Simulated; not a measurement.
# Au_Al in AlN (P6_3mc), charge +1, part 2 of 2

Aim: the structure, spin and electronic states of Au_Al in AlN (P6_3mc) with charge +1. The model is a cell of 72 host atoms with 1 Al taken out and 1 Au put in.

Plane-wave PAW DFT, r2SCAN; relaxation and single points of a defect supercell at fixed charge in a uniform background.

So far: Starting point; Relaxation, r2SCAN.

## 2. Relaxation, r2SCAN (continued)

Level of this step: plane-wave PAW DFT, r2SCAN; relaxation of all atoms of a defect supercell at fixed charge in a uniform background; PAW set soft_1.

The steps of the relaxation:

```csv
step,energy less that of the first step (eV),largest force component (eV/Å)
1,0.0000,6.1074
2,-3.3254,1.9636
3,-4.1356,0.2643
4,-4.1518,0.1899
5,-4.1581,0.1013
6,-4.1609,0.0745
7,-4.1649,0.0777
8,-4.1752,0.1747
9,-4.1830,0.3059
10,-4.1983,0.3144
11,-4.1967,0.2169
12,-4.2031,0.1299
13,-4.2045,0.0188
14,-4.2045,0.0187
```

Relaxation step 11 was tried and not accepted.

The atoms that moved most (Å, from the sites as typed, ahead of the random displacement):

```
atom      dx      dy      dz  length
 N11  -0.209  -0.216  -0.032   0.302
 N43   0.082   0.289  -0.029   0.302
Au34  -0.178   0.102  -0.142   0.250
 N35   0.159  -0.094  -0.065   0.196
Al66   0.084   0.052   0.037   0.105
 Al2  -0.003  -0.098   0.036   0.104
 N36  -0.016   0.008   0.101   0.103
 Al9  -0.047  -0.061  -0.030   0.082
```

The largest force component ends at 0.0187 eV/Å, within the tolerance of 0.02 eV/Å. The energy fell by 4.20 eV, counted from the randomly displaced start.

Neighbours of Au34 at the end:

```
atom  distance (Å)
 N43         2.053
 N11         2.053
 N40         2.104
 N35         2.242
 N36         2.841
Al41         2.964
 Al9         2.966
Al10         2.979
Al42         2.980
```

## 3. Single point on the relaxed structure

The relaxed structure is kept and the sampling changed to a 2×2×2 shifted mesh. This run also reports how far each state near the gap is spread, and the spin density at the nuclei.

The sampling is now a 2×2×2 shifted mesh.

File qp1_M1.point/input.yaml:

```yaml
crystal:
  checkpoint: "../qp1_M1.relax.run"
  host: checkpoint
total_charge: 1
basis:
  ecutwfc: 500
  xc_grid: 2
hamiltonian:
  xc: r2scan
  pseudopotentials: { kind: paw, paw: { folder: soft_1 } }
kpoints:
  mp_grid: { grid: [2, 2, 2], shift: [0.5, 0.5, 0.5] }
magnetization:
  spin_polarized: true
  initial_magnetization: 1
  spin_locking: { lock_magnetization: hard }
scf:
  occupations: { method: fermi_dirac, width: 0.01 }
  max_iter: 60
output:
  forces: true
  eigenvalues: true
  charged_corrections:
    epsilon: [4.49, 4.49, 4.72]
    static_epsilon: [8.15, 8.15, 9.65]
    defect_position: [0.444444, 0.555556, 0.499602]
  eigenstates: { localisation: true }
  populations: true
  efg: {}
checkpoint:
  read: "../qp1_M1.relax.run"
  write: "../qp1_M1.point.run"
  compress: false
  write_wavefunctions: false
  write_every: 100000
```

The run is started by

```
> dft run input.yaml --threads 4 --pin off --max-ram 15073MiB --backend cpu --events-out ev --progress --plain --runs-dir out
```

Numbers of over 12 decimals in the logs are rounded to 6 here.

Output:

```text
[...]
crystal.checkpoint: the structure is that of <dir>, a `relax` run, at its step 14: its result, under r2scan at a charge of 1 e; 72 atoms read, 0 with a starting moment; crystal.structure_sha256 for this input is
Au: output.efg is read without spin–orbit coupling, which moves field gradients at and beside such atoms by some per cent and up to a factor of two; PAW files take it under magnetization.noncollinear and magnetization.spin_orbit
[...]
Crystal: 72 atoms, lattice volume = 748.907 Å³
Basis set: ecut = 500 eV, 18913 PW (Γ), exchange–correlation on 144×144×150 points (8 copies of the dense FFT grid, shifted against one another)
Bands: 224, of which v1, the nominal top of the filled ones, is band 152 counted from 1 (151 counted from 0)
Symmetry: 1 space group operations
[...]
k-points: 4 of 8 (time reversal used)
[...]
Stability of the state it starts from, as read at its close in the collinear treatment: not read, because the mixer in use, unlike msr1, does not test its closes by its own steps (another_mixer); its run was given moments
Starting moments: Σ|m| = 1 μB on 72 of 72 sites; this step starts from the density that it was given
[...]
SCF iter  18: F=-46049.496358 eV  HF=-46049.496358 eV  |F-HF|=1.80e-8  |Δ(HF+E_count)|=   1.99e-7  Δρ=1.18e-6 (↑1.09e-6 ↓1.18e-6)  dr2=1.77e-8  dr2_τ=2.70e-10  dr2_m=7.18e-10  M=1.000 μB ∫|m|=1.689 μB  ethr=2.88e-11  ⟨swp⟩=4.0  Hψ=4478  notcnv=0
SCF 1 converged in 18 iterations: F = -46049.496358 eV  dr2 = 1.77e-8
[...]
at 3 of the mixer's solves, the last at iteration 8, it left a direction of its history that read negative out of its fit and stepped the other way along it
this state was not tested for a lower state beside it, because the mixer in use, unlike msr1, does not test its closes by its own steps (another_mixer; see scf.mixing.algorithm and scf.lower_state_search)
SCF converged after 18 iterations
Magnetization: 1.0000 μB (152.0000 up, 151.0000 down)
Absolute magnetization: 1.7092 μB (∫|ρ↑−ρ↓|, with the PAW one-centre terms)
[...]
Per-site moments (μB) at R_I (Å): [(-1.7456390328924436e-5, 0.776239), (-0.0015432, 0.747307), (0.000183407, 0.773250), [... 69 left out ...]
Free energy (F): -46049.496358 eV
[...]
Internal energy: -46049.496358 eV  (E = F + TS)
E sigma→0 (E₀):  -46049.496358 eV
Fermi energy:    8.077297 (↑ 8.067644, ↓ 8.113080) eV
[...]
--- Forces (eV/Å), atoms counted from 1 ---
  atom   1  Al     0.04495500    -0.01712710    -0.03740473
  atom   2  Al     0.04593543    -0.10864365     0.06623052
  [... 8 atoms left out ...]
  atom  11  N     -0.06456171     0.31992249    -0.27491967
  [... 1 atom left out ...]
  atom  13  Al     0.06631175     0.02668959     0.01609145
  [... 19 atoms left out ...]
  atom  33  Al    -0.01000829    -0.00917891    -0.07570246
  atom  34  Au     0.24005736    -0.11825966     0.14206715
  atom  35  N     -0.03231343    -0.05958804     0.04661898
  atom  36  N     -0.02216934     0.03304630    -0.03536903
  atom  37  Al    -0.02402397     0.02459557     0.01340411
  [... 2 atoms left out ...]
  atom  40  N      0.08110268     0.00378122     0.17820744
  [... 2 atoms left out ...]
  atom  43  N     -0.37165413    -0.07766073    -0.20707975
  [... 1 atom left out ...]
  atom  45  Al     0.02176001    -0.07563070     0.02359232
  [... 27 atoms left out ...]
  max |Σ_I F_I| component: 4.44e-2 eV/Å
--- PAW observables at the nuclei: V_zz in 10²¹ V/m², potentials from the cell's mean, atoms counted from 1 ---
  [... 20 lines on atoms farther from the defect left out ...]
  atom  11  N  V_zz =    +6.322841   η = 0.1044   by run symmetry: allowed
            electrostatic potential = -516.438113 V   contact ρ = 1412.525889 e/Å³   contact ρ_s (e/Å³): all electrons +0.231748, valence +0.447984
  [... 2 lines on atoms farther from the defect left out ...]
  atom  13  Al V_zz =    +1.167778   η = 0.7557   by run symmetry: allowed
[...]
atom  33  Al V_zz =    -0.904179   η = 0.9971   by run symmetry: allowed
[...]
atom  34  Au V_zz =   -45.199556   η = 0.9491   by run symmetry: allowed
[...]
atom  35  N  V_zz =    +8.568435   η = 0.0561   by run symmetry: allowed
[...]
atom  36  N  V_zz =    +2.577136   η = 0.1358   by run symmetry: allowed
[...]
atom  37  Al V_zz =    +1.300209   η = 0.7736   by run symmetry: allowed
[...]
atom  40  N  V_zz =   +10.740746   η = 0.0228   by run symmetry: allowed
[...]
atom  43  N  V_zz =    +6.538597   η = 0.0706   by run symmetry: allowed
[...]
atom  45  Al V_zz =    +1.162319   η = 0.7513   by run symmetry: allowed
[...]
F Makov-Payne    = n/a  (the rows are of the electrons' constant alone; dft place-levels tells what screens the charge)
[...]
--- Band table (eV; the first three rows and the last of 8) ---
[...]
[... further k-points left out ...]
--- Löwdin populations: 72 sites ---
  site symbol       q [e]    m [muB]
     0     Al      1.8506     0.0000
     1     Al      1.8655    -0.0049
  [... 8 atoms left out ...]
    10      N      5.9736     0.2259
  [... 1 atom left out ...]
    12     Al      1.8664    -0.0028
  [... 19 atoms left out ...]
    32     Al      1.8756    -0.0084
    33     Au     17.7459     0.1745
    34      N      5.8999     0.5417
    35      N      6.0209     0.0107
    36     Al      1.8650    -0.0029
  [... 2 atoms left out ...]
    39      N      5.8584     0.0926
  [... 2 atoms left out ...]
    42      N      5.9705    -0.1449
  [... 1 atom left out ...]
    44     Al      1.8662     0.0008
  [... 27 atoms left out ...]
  spilling = 0.008148 (of n_electrons = 303.000000)
```

The job ended after 4.5 min (4 threads of Arm Neoverse V2, shared host; peak memory 4.7 GiB; 17 min of CPU time).

Under r2SCAN at a 2×2×2 shifted mesh the largest force component on this structure is 0.37 eV/Å, so it isn't at rest in these settings.

States next to the filling edge at the first k-point, on the run's own zero (eigenstates.tsv). The participation number counts the atoms that a state is spread over, of 72; bands count from 0.

```csv
spin,band,energy (eV),occupation,participation,largest share on,share
down,145,6.681,1.00,38.7,N43,0.06
down,146,6.798,1.00,42.0,N71,0.04
down,147,6.823,1.00,42.8,N31,0.05
down,148,6.918,1.00,39.8,N63,0.04
down,149,6.997,1.00,40.1,N55,0.05
down,150,7.401,1.00,6.8,Au34,0.27
down,151,8.415,0.00,6.3,Au34,0.28
down,152,8.511,0.00,6.2,N35,0.26
down,153,13.110,0.00,30.2,Au34,0.11
down,154,13.205,0.00,65.6,Al18,0.02
down,155,13.269,0.00,62.4,Al38,0.03
up,146,6.774,1.00,41.5,N55,0.05
up,147,6.800,1.00,40.8,N31,0.05
up,148,6.897,1.00,39.8,N63,0.04
up,149,6.983,1.00,40.6,N55,0.05
up,150,7.317,1.00,7.8,Au34,0.25
up,151,7.442,1.00,7.9,Au34,0.24
up,152,8.283,0.00,6.2,Au34,0.30
up,153,12.983,0.00,21.6,Au34,0.15
up,154,13.205,0.00,65.2,Al18,0.02
up,155,13.257,0.00,63.1,Al38,0.03
up,156,13.465,0.00,60.1,Al66,0.04
```

Under r2SCAN at the first k-point of a 2×2×2 shifted mesh, the highest filled state is spin up, spread over 8 of 72 atoms, and the lowest empty one, 0.84 eV above it, is spin up, spread over 6 of 72 atoms.

Löwdin populations of the atoms near the centre, and their excess over far atoms of the same element, which can also hold differences between inequivalent host sites (the log counts sites from 0):

```csv
atom,distance from the centre (Å),electrons,excess
Au34,0.25,17.746,-
N40,1.95,5.858,-0.203
N35,2.08,5.900,-0.162
N43,2.17,5.971,-0.091
N11,2.17,5.974,-0.088
N36,2.98,6.021,-0.040
Al37,3.07,1.865,0.011
Al13,3.11,1.866,0.012
```

The largest moments in the atoms' spheres: N35 0.36, Au34 0.17, N11 0.14, N43 -0.08, N40 0.06, N59 0.04 μB.

Contact couplings A = (2/3) μ0 ge μB gN μN ρs / (2S h), for each element's most abundant magnetic isotope:

```
atom  isotope  distance from the centre (Å)  contact spin density (e/Å³)  A (MHz)
Au34    197Au                          0.25                        -7.49    -86.3
 N35      14N                          2.08                        0.702     33.6
Al26     27Al                          3.13                       -0.120    -20.8
Al33     27Al                          3.12                      -0.0954    -16.5
Al66     27Al                          3.19                       0.0940     16.2
Al58     27Al                          3.13                      -0.0932    -16.1
Al42     27Al                          3.15                       0.0919     15.9
 Al2     27Al                          3.19                      -0.0698    -12.1
 N11      14N                          2.17                        0.232     11.1
 Al9     27Al                          3.14                      -0.0482     -8.3
```

From the caveats of place-levels on the r2SCAN run of this state at a 2×2×2 shifted mesh, each cut to its opening words:

- charge +1 (1 μB): its displacements don't fall off away from the defect: farther atoms stand 0.015 Å off the host's places
- charge +1 (1 μB): flagged: stability check not made

## 4. Summary of results

| Quantity | Value |
| --- | --- |
| charge | +1 |
| total moment | 1.00 μB, locked in the input |
| energy over the lowest state of this charge, uncorrected | 0.27 eV |
| energy gained in the first finished relaxation of this state as set up | 4.20 eV, from the randomly displaced start |
| largest displacement from the ideal sites | 0.30 Å |
| neighbours of Au34 | N 2.05, N 2.05, N 2.10, N 2.24, N 2.84, Al 2.96, Al 2.97, Al 2.98, Al 2.98 Å |
| correction by place-levels, image charge and alignment (r2SCAN) | 0.57 eV |
| move of Au34 off its site | 0.25 Å |
| highest filled state at the first k-point | spin up, spread over 8 of 72 atoms |
| lowest empty state at the first k-point | 0.84 eV above it, spin up, spread over 6 of 72 atoms |
| largest moment in an atom's sphere | 0.36 μB on N35 |

In words: At charge +1 the cell relaxes by 4.20 eV from its start (a figure that depends in part on that start) in its first finished relaxation; after the last one (r2SCAN) atoms stand up to 0.30 Å from the ideal sites; at the first k-point the highest filled state is spread over 8 of 72 atoms and the lowest empty one lies 0.84 eV above it. place-levels (r2SCAN) holds charge +1 at 3 μB (lowest) and 1 μB (0.27 eV over the lowest), and puts (+1/0) at 0.81 eV above the valence top, with a gap of 4.88 eV. Another run of this charge, with another spin or start, lies 0.27 eV lower under r2SCAN at a 2×2×2 shifted mesh, so this is not the ground state. The energy fell by 4.204 eV from the randomly displaced start; against the sites as typed, N11 ends farthest off, by 0.30 Å. Keep in mind: r2SCAN makes the gap too small and tends to spread out bound carriers; spin–orbit coupling, which can matter with heavy atoms, is left out; force components of up to 0.37 eV/Å remain in a run at the final settings.

[Logs are printed without paths, hosts, clocks, repeated set-up lines and the standing remarks that a program may print on its own settings, such as how far it seeks lower states.]

[Hosts, paths, dates, database ids (printed as entryN), source tags and the programs' standing remarks are cut or masked in the printed files.]

[A defect's name tells the site on which it was built; relaxed atoms can leave that site.]

[For some hosts the program warned that the k-mesh of the response run may be too coarse for force constants and the static dielectric constant; such warnings are not shown here.]
